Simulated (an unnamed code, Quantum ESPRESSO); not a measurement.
## Equation of state of zinc blende BP

How stiff is zinc blende BP under hydrostatic load? Each row relaxes cell and atoms at a set pressure. The phase is followed to these pressures whether or not it stays the stable one.

Calculated with Quantum ESPRESSO 7.5, PBEsol, GBRV 1.5 ultrasoft potentials, cutoff 680 eV, Fermi–Dirac smearing 0.02 eV, k-mesh 11×11×11, no spin polarisation, no spin-orbit coupling.

Reference cell, relaxed at zero pressure with PBEsol (F-43m): a = 3.1963 Å, b = 3.1963 Å, c = 3.1963 Å, α = 60.00°, β = 60.00°, γ = 60.00°.

```csv
atom,x,y,z
P,0.7500,0.7500,0.7500
B,0.0000,0.0000,0.0000
```

```csv
V (Å³/atom),V/V0,P (GPa),E − E0 (meV/atom)
11.8352,1.0251,−4.004,3.6
11.2253,0.9723,5.023,5.0
10.9445,0.9480,10.010,18.2
10.4640,0.9064,20.018,62.9
10.0650,0.8718,30.006,125.0
```

V0 = 11.5451 Å³ an atom, where the residual pressure P0 is +0.007 GPa. **Question.** Fit the Birch–Murnaghan law and give the pressure and the energy at V = 10.6929 Å³ an atom, a row left out above.

With the Eulerian strain f = ½[(V0/V)^(2/3) − 1] and F = (P − P0)/[3f(1 + 2f)^(5/2)], the third-order law is the line F = B0 + (3/2) B0 (B′ − 4) f.

| f | F (GPa) |
| --- | --- |
| 0.04789 | 166.13 |
| 0.03387 | 167.17 |
| 0.01813 | 168.25 |
| 0.00945 | 168.81 |
| −0.00820 | 169.85 |

A straight line through the 5 rows: the means are 0.02023 for f and 168.04 for F, Σ(Δx)² = 0.00188 and ΣΔxΔy = −0.1249, so the slope is −0.1249/0.00188 = −66.434 and the intercept 168.04 − (−66.434)(0.02023) = 169.39.

Hence B0 = 169.4 GPa and B′ = 4 + (−66.4)/(1.5 × 169.4) = 3.74. For the withheld volume f = 0.02622, F = 167.64 GPa and P = 14.99 GPa. The run itself gives 15.00 GPa, so the estimate misses by 0.01 GPa, a rounding's worth.

Integrating the same law gives E − E0 = (9/2) B0 V0 f²[1 + (B′ − 4) f] + P0(V0 − V), with 1 GPa Å³ = 6.2415 meV: 37.6 meV an atom. The run itself gives 37.8 meV, so the estimate misses by 0.2 meV; the fitted rows themselves lie up to 0.5 meV off the law.

The same fit over all rows at other levels or in other programs gives B0 = 170 GPa with PBEsol (unnamed code).

Measured bulk modulus: 174 GPa (arxiv:1505.05714), against 169 GPa here (−3 %).

The calculation is for a static lattice, while measurements hold thermal and zero-point motion.

Measured cost of this study's runs, whether or not they are used above (PBEsol, BP, 2 atoms), on shared hosts:

| program | run | k-mesh | cutoff | hardware | runs | wall time |
| --- | --- | --- | --- | --- | --- | --- |
| unnamed code | cell relaxation | 10×10×10 | 600 eV | 4 threads of Arm Neoverse V1 | 1 | 2.4 s |
| unnamed code | cell relaxation and bands | 11×11×11 | 600 eV | 4 threads of Arm Neoverse V1 | 7 | 2.5 to 4.2 s each |

[Logs are printed without paths, hosts, clocks, repeated set-up lines and the standing remarks that a program may print on its own settings, such as how far it seeks lower states.]
